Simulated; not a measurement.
# TePdS (model structure): second-harmonic generation and kin

How strongly does TePdS (model structure) double the frequency of light? The cell was made here by substitution or stacking, whether or not such a phase is known.

Calculated with an electronic-structure code; DFT, PBE, plane-wave PAW, default files, scalar-relativistic, independent-particle optical response without local fields.

## Step 1: The starting structure

The cell holds 3 atoms: 1 Te, 1 Pd and 1 S. Cell: a = 3.794 Å, b = 3.794 Å, c = 28.949 Å, α = 90.0°, β = 90.0°, γ = 120.0°. All Se replaced by S in a single layer of TePdSe. Vacuum lies along c. The height across the vacuum is the one that the program set for its solve, not the one typed.

## Step 2: Relaxation

The structure was built or cut out here, so it is relaxed before any spectrum is computed.

This step: DFT, PBE, plane-wave PAW, default files, scalar-relativistic, relaxation.

Input file input.yaml:

```yaml
crystal:
  lattice:
    - [3.7938896, 0.0, 0.0]
    - [-1.8969448, 3.28560478, 0.0]
    - [0.0, 0.0, 18.66527267]
  atoms:
    - { symbol: Te, position: [0.66666667, 0.33333333, 0.56896872] }
    - { symbol: Pd, position: [0.0, 0.0, 0.49652134] }
    - { symbol: S, position: [0.33333333, 0.66666667, 0.43103128] }
  periodic: [true, true, false]
kpoints:
  mp_grid: { grid: [8, 8, 1] }
scf:
  occupations: { method: fermi_dirac, width: 0.05 }
hamiltonian:
  xc: pbe
  pseudopotentials: { kind: paw }
output:
  forces: true
  stress: true
relax:
  f_tol: 0.02
  max_steps: 50
  cell: {}
```

Run with:

```bash
$ dft run input.yaml --threads 4 --pin off --max-ram 8192MiB --backend cpu --events-out ev --progress --plain --runs-dir out
```

Numbers of over 12 decimals in the logs are rounded to 6 here.

What it wrote:

```text
[...]
F+E_penalty+E_count = -14855.31166111 eV   max|allowed force component| = 5.732e-4 eV/Å   (the final SCF, on the basis selected at the relaxed cell)
  cell:  # Å, volume = 361.8764 Å³
    - [3.799233, 0.0, 0]
    - [-1.899617, 3.290233, 0]
    - [0, 0, 28.949280]
  atoms:
    - { symbol: Te, position: [0.666667, 0.333333, 0.368493] }
    - { symbol: Pd, position: [1.6851954066809976e-18, 0, 0.318413] }
    - { symbol: S, position: [0.333333, 0.666667, 0.277988] }
[key lines of the parts left out:]
SCF converged after 8 iterations
Free energy (F): -14855.311661 eV
Fermi energy:    -5.182172 eV
P = ½ c Tr σ = 0.0011 N/m
```

Wall time 7 s (4 threads of Intel Xeon 6975P-C (Granite Rapids), shared host); peak memory 0.73 GiB; 25 s of CPU time.

With the open boundary the program solves in a cell lengthened to 28.9 Å along the normal; volumes below are of that cell.

The steps of the relaxation:

| step | energy less that of the first step (eV) | largest force component (eV/Å) | volume (Å³) |
| --- | --- | --- | --- |
| 1 | 0.0000 | 1.0352 | 360.86 |
| 2 | -0.0207 | 0.5689 | 363.90 |
| 3 | -0.0441 | 0.1327 | 362.77 |
| 4 | -0.0451 | 0.0246 | 361.67 |
| 5 | -0.0451 | 0.0007 | 361.88 |
| 6* | -0.0451 | 0.0006 | 361.88 |

Relaxation steps marked * repeat the geometry before them on a plane-wave basis chosen anew for their cell, so energy and pressure can jump there.

The run keeps the 6 symmetry operations that it works with, so distortions that break them were not tested.

| cell as run | before | after | change |
| --- | --- | --- | --- |
| a (Å) | 3.794 | 3.799 | +0.1 % |
| b (Å) | 3.794 | 3.799 | +0.1 % |

The atoms that moved most (Å, along periodic axes as changes of fractional coordinates times the final cell, across vacuum about the mean position):

| atom | dx | dy | dz | length |
| --- | --- | --- | --- | --- |
| Pd2 | 0.000 | 0.000 | -0.050 | 0.050 |
| Te1 | 0.000 | 0.000 | 0.048 | 0.048 |

Final coordinates:

```xyz
3
Lattice="3.7992 0.0000 0.0000 -1.8996 3.2902 0.0000 0.0000 0.0000 28.9493" Properties=species:S:1:pos:R:3
Te    1.8996    1.0967   10.6676
Pd    0.0000    0.0000    9.2178
S     0.0000    2.1935    8.0475
```

The relaxation ends with a largest force component of 5.7e-4 eV/Å.

## Step 3: Ground state and bands

First the ground state: is it a metal or has it a gap?

This step: DFT, PBE, plane-wave PAW, default files, scalar-relativistic, ground state.

Input file input.yaml:

```yaml
crystal:
  lattice:
    - [3.7992332401, 0.0, 0.0]
    - [-1.8996166201, 3.2902325009, 0.0]
    - [0.0, 0.0, 28.949279858]
  atoms:
    - { symbol: Te, position: [0.6666666667, 0.3333333333, 0.3684928158] }
    - { symbol: Pd, position: [0.0, 0.0, 0.3184132526] }
    - { symbol: S, position: [0.3333333333, 0.6666666667, 0.27798767] }
  periodic: [true, true, false]
kpoints:
  mp_grid: { grid: [8, 8, 1] }
  band_path:
    path:
      - [0.0, 0.0, 0.0]
      - [0.5, 0.0, 0.0]
      - [0.33333333, 0.33333333, 0.0]
      - [0.0, 0.0, 0.0]
    npoints: 20
scf:
  occupations: { method: fermi_dirac, width: 0.05 }
  n_extra_bands: 7
hamiltonian:
  xc: pbe
  pseudopotentials: { kind: paw }
output:
  forces: true
  stress: true
  populations: true
  write_bands: true
```

What it wrote:

```text
[...]
Crystal: 3 atoms, lattice volume = 361.876 Å³
Basis set: ecut = 420 eV, 7093 PW (Γ), exchange–correlation on 54×54×400 points (8 copies of the dense FFT grid, shifted against one another)
Bands: 27, of which v1, the nominal top of the filled ones, is band 20 counted from 1 (19 counted from 0)
[...]
k-points: 10 of 64 (time reversal used)
[...]
SCF 1 converged in 10 iterations: F = -14855.311661 eV  dr2 = 1.77e-8
[...]
SCF converged after 10 iterations
Free energy (F): -14855.311661 eV
[...]
Fermi energy:    -5.182164 eV
[...]
```

The job ended after 4.3 s (4 threads; peak memory 0.87 GiB).

This step gave:

* free energy: -14855.3117 eV
* Fermi energy: -5.182 eV
* gap by band count: 0.5243 eV
* electrons: 40
* symmetry operations: 6
* gap on the path: 0.4343 eV
* least direct gap on the path: 0.8005 eV

There is a gap, 0.43 eV on the path.

## Step 4: Spectrum

With the density converged, the vertical transitions are summed over the zone.

This step: DFT, PBE, plane-wave PAW, default files, scalar-relativistic, independent-particle optical response without local fields.

input.yaml, the sections that differ from step 3:

```yaml
kpoints:
  mp_grid: { grid: [8, 8, 1] }
scf:
  occupations: { method: fixed }
output:
  optics:
    e_range: [0, 10]
    de: 0.05
    sigma: 0.1
    nscf_kmesh: { grid: [15, 15, 1] }
    bands: { spectra_wanted_up_to: 10 }
# crystal, hamiltonian: as in step 3
```

What it wrote:

```text
[...]
Crystal: 3 atoms, lattice volume = 361.876 Å³
Basis set: ecut = 420 eV, 7093 PW (Γ)
Bands: 24, of which v1, the nominal top of the filled ones, is band 20 counted from 1 (19 counted from 0)
Symmetry: 6 space group operations
[...]
k-points: 10 of 64 (time reversal used)
[...]
SCF iter   1: F=—  HF=-14855.311282 eV  |F-HF|=—  |Δ(HF+E_count)|=         —  Δρ=1.72e-3  dr2=1.33e-2  ethr=1.77e-3  ⟨swp⟩=7.5  Hψ=1327  notcnv=0  defer=20
[...]
SCF iter  15: F=-14855.311607 eV  HF=-14855.311607 eV  |F-HF|=1.09e-11  |Δ(HF+E_count)|=  1.27e-11  Δρ=1.96e-8  dr2=9.72e-12  ethr=1.00e-12  ⟨swp⟩=2.0  Hψ=557  notcnv=0
SCF 1 converged in 15 iterations: F = -14855.311607 eV  dr2 = 9.72e-12
[...]
NSCF: frozen V_eff on 27 k-points
[...]
output.optics: what the bands over the 51 summed would add to eps1, eps2 and the energy-loss function is held between a lower and an upper bound (9 Lanczos steps). eps1, eps2 and their loss function (loss_summed_bands) are given on every row as the summed bands alone make them. Along an axis, on a row where the two bounds hold the loss function to about 1 % of the greater of itself and 0.5 % of |1/eps|, its cell (loss_completed) is given, with the completed eps1 and eps2 that it is formed of (a cell that is left empty reads nan in the table and null in the record). The two bounds hold it so along every axis on all 201 rows up to 10.000 eV. [rest of the remark cut]
SCF converged after 15 iterations
Free energy (F): -14855.311607 eV
[...]
Internal energy: -14855.311607 eV  (E = F + TS)
E sigma→0 (E₀):  -14855.311607 eV
Fermi energy:    -5.425290 eV
[...]
--- Band table (eV; the first three rows and the last of 10) ---
  k-point 0: bands = [... 16 lower, -7.1553, -5.9017, -5.4253, -5.4253, -3.2185, -3.2185, -1.4093, -0.3945]
  k-point 1: bands = [... 16 lower, -7.2702, -6.0442, -5.5962, -5.5588, -4.0645, -3.3987, -1.1358, -0.0633]
  k-point 2: bands = [... 16 lower, -7.6797, -6.6542, -6.0593, -5.7266, -4.7910, -3.5802, -0.5341, 0.1271]
  k-point 9: bands = [... 16 lower, -8.4206, -7.6476, -7.1268, -6.6993, -4.9012, -3.9049, 0.2254, 1.5515]
```

Wall time 21 s (4 threads); peak memory 1.4 GiB; 81 s of CPU time.

Read-outs, printed or worked out from the files:

* static polarisability along x: 16.07 Å
* onset (0.5 % absorbance, or the direct gap if higher): 0.8221 eV
* strongest absorbance peak: 1.188 eV
* peak absorbance: 15.51 %
* least direct gap on the mesh: 0.8221 eV
* bands summed: 51
* spectra valid up to: 14.76 eV
* program's estimate of the k-sum error in Im epsilon: 0.16 %
* electrons in the f-sum: 17.34

The absorbance of the free sheet, E ∥ x or y has structure finer than the step of the table below, so its rows give means over 0.25 eV, whole bins alone (the curve runs from 0 to 10 eV). Peaks (eV: height): 1.200: 15.5, 2.200: 13.9, 4.200: 6.47, 6.300: 11.9, 7.350: 12.4, 9.250: 8.90.

The absorbance of the free sheet, E ∥ x or y by photon energy; means over each step:

| photon energy (eV) | absorbance of the free sheet, E ∥ x or y (%) |
| --- | --- |
| 0.25 | 0 |
| 0.50 | 0.0249 |
| 0.75 | 4.93 |
| 1.00 | 13.1 |
| 1.25 | 14.8 |
| 1.50 | 13.2 |
| 1.75 | 10.7 |
| 2.00 | 9.60 |
| 2.25 | 12.9 |
| 2.50 | 12.7 |
| 2.75 | 11.2 |
| 3.00 | 7.57 |
| 3.25 | 6.65 |
| 3.50 | 5.05 |
| 3.75 | 4.87 |
| 4.00 | 5.28 |
| 4.25 | 5.73 |
| 4.50 | 3.89 |
| 4.75 | 4.54 |
| 5.00 | 3.97 |
| 5.25 | 4.41 |
| 5.50 | 4.51 |
| 5.75 | 6.46 |
| 6.00 | 7.00 |
| 6.25 | 10.9 |
| 6.50 | 10.1 |
| 6.75 | 9.03 |
| 7.00 | 9.22 |
| 7.25 | 10.6 |
| 7.50 | 10.6 |
| 7.75 | 7.71 |
| 8.00 | 6.59 |
| 8.25 | 6.38 |
| 8.50 | 6.29 |
| 8.75 | 7.72 |
| 9.00 | 7.82 |
| 9.25 | 8.76 |
| 9.50 | 8.51 |
| 9.75 | 8.17 |

## Step 5: Second-order susceptibility

The static χ(2) follows from first-order wave functions by the 2n+1 theorem, local fields included.

This step: DFT, PBE, plane-wave PAW, default files, scalar-relativistic, static second-order response by perturbation theory.

Changes to input.yaml since step 4:

```diff
@@ -17,8 +17,3 @@
   pseudopotentials: { kind: paw }
-output:
-  optics:
-    e_range: [0, 10]
-    de: 0.05
-    sigma: 0.1
-    nscf_kmesh: { grid: [15, 15, 1] }
-    bands: { spectra_wanted_up_to: 10 }
+dielectric:
+  raman: true
```

What it wrote:

```text
[...]
Crystal: 3 atoms, lattice volume = 361.876 Å³
Basis set: ecut = 420 eV, 7093 PW (Γ), exchange–correlation on 54×54×400 points (8 copies of the dense FFT grid, shifted against one another)
Bands: 24, of which v1, the nominal top of the filled ones, is band 20 counted from 1 (19 counted from 0)
[...]
k-points: 21 of 64 (irreducible under 2 space group operations, time reversal used)
[...]
SCF 1 converged in 12 iterations: F = -14855.311560 eV  dr2 = 2.83e-11
[...]
DFPT response loops at Γ: preconditioner auto → none (the input reference at scf.mixing.eps_inf says where Resta's filter doesn't serve); β = 0.50; Broyden in place of MSR1
[...]
Bands: 21, of which v1, the nominal top of the filled ones, is band 20 counted from 1 (19 counted from 0)
k-points: 136 of 512 (irreducible under 2 space group operations, time reversal used)
[...]
SCF 1 converged in 8 iterations: F = -14855.299855 eV  dr2 = 9.37e-11
[...]
SCF converged after 12 iterations
Free energy (F): -14855.311560 eV
[...]
Fermi energy:    -5.425361 eV
[...]
ε∞ (high-frequency dielectric tensor):
[...]
α∞ (the layer's polarisability for a field applied outside it; Å, Gaussian; ε∞ is over the cell's 28.949 Å):
[...]
solved inside a basis spanned on kpoints, on 16×16×2 k-points: ε∞ is read to err by 4.3e-2, Z* by 2.2e-2 e (field_mesh: kpoints solves on kpoints); Z* is corrected for what the basis lacks
[...]
```

Elapsed: 6.8 min, on 4 threads; peak memory 2.9 GiB; 23 min of CPU time.

This step gave:

| Property | Result |
| --- | --- |
| largest chi(2) component at low energy | 854.1 nm pm/V |

Static second-order susceptibility; symmetry ties some of these components together, cell value times cell height. Chi2, by row:

| component | χ(2) (nm·pm/V) |
| --- | --- |
| xxy | -854.1 |
| xxz | -48.56 |
| yyy | 854.1 |
| yyz | -48.56 |

## Step 6: Outcome

```
gap on the path                                                      : 0.434 eV
least direct gap on the path                                         : 0.800 eV
static polarisability along x                                        : 16.1 Å
onset (0.5 % absorbance, or the direct gap if higher)                : 0.822 eV
strongest absorbance peak                                            : 1.19 eV
peak absorbance                                                      : 15.5 %
largest chi(2) component at low energy (second-order susceptibility) : 854 nm pm/V
```

The largest component at low energy is 854 nm pm/V. In the base spectrum excitons and phonon-assisted transitions are missing, and so are local fields; PBE gaps are as a rule too small, which pulls the onset down and the polarisability up. In the base run ε includes the program's bounded estimate of what the bands above those summed add. Spin-orbit coupling is left out although heavy atoms are present. In the base run the cell is 28.9 Å high, and the in-plane polarisability is (ε − 1) times that height over 4π; a run in another cell uses its own height.

[Logs are printed without paths, hosts, clocks, repeated set-up lines and the standing remarks that a program may print on its own settings, such as how far it seeks lower states.]

[Hosts, paths, dates, database ids (printed as entryN), source tags and the programs' standing remarks are cut or masked in the printed files.]
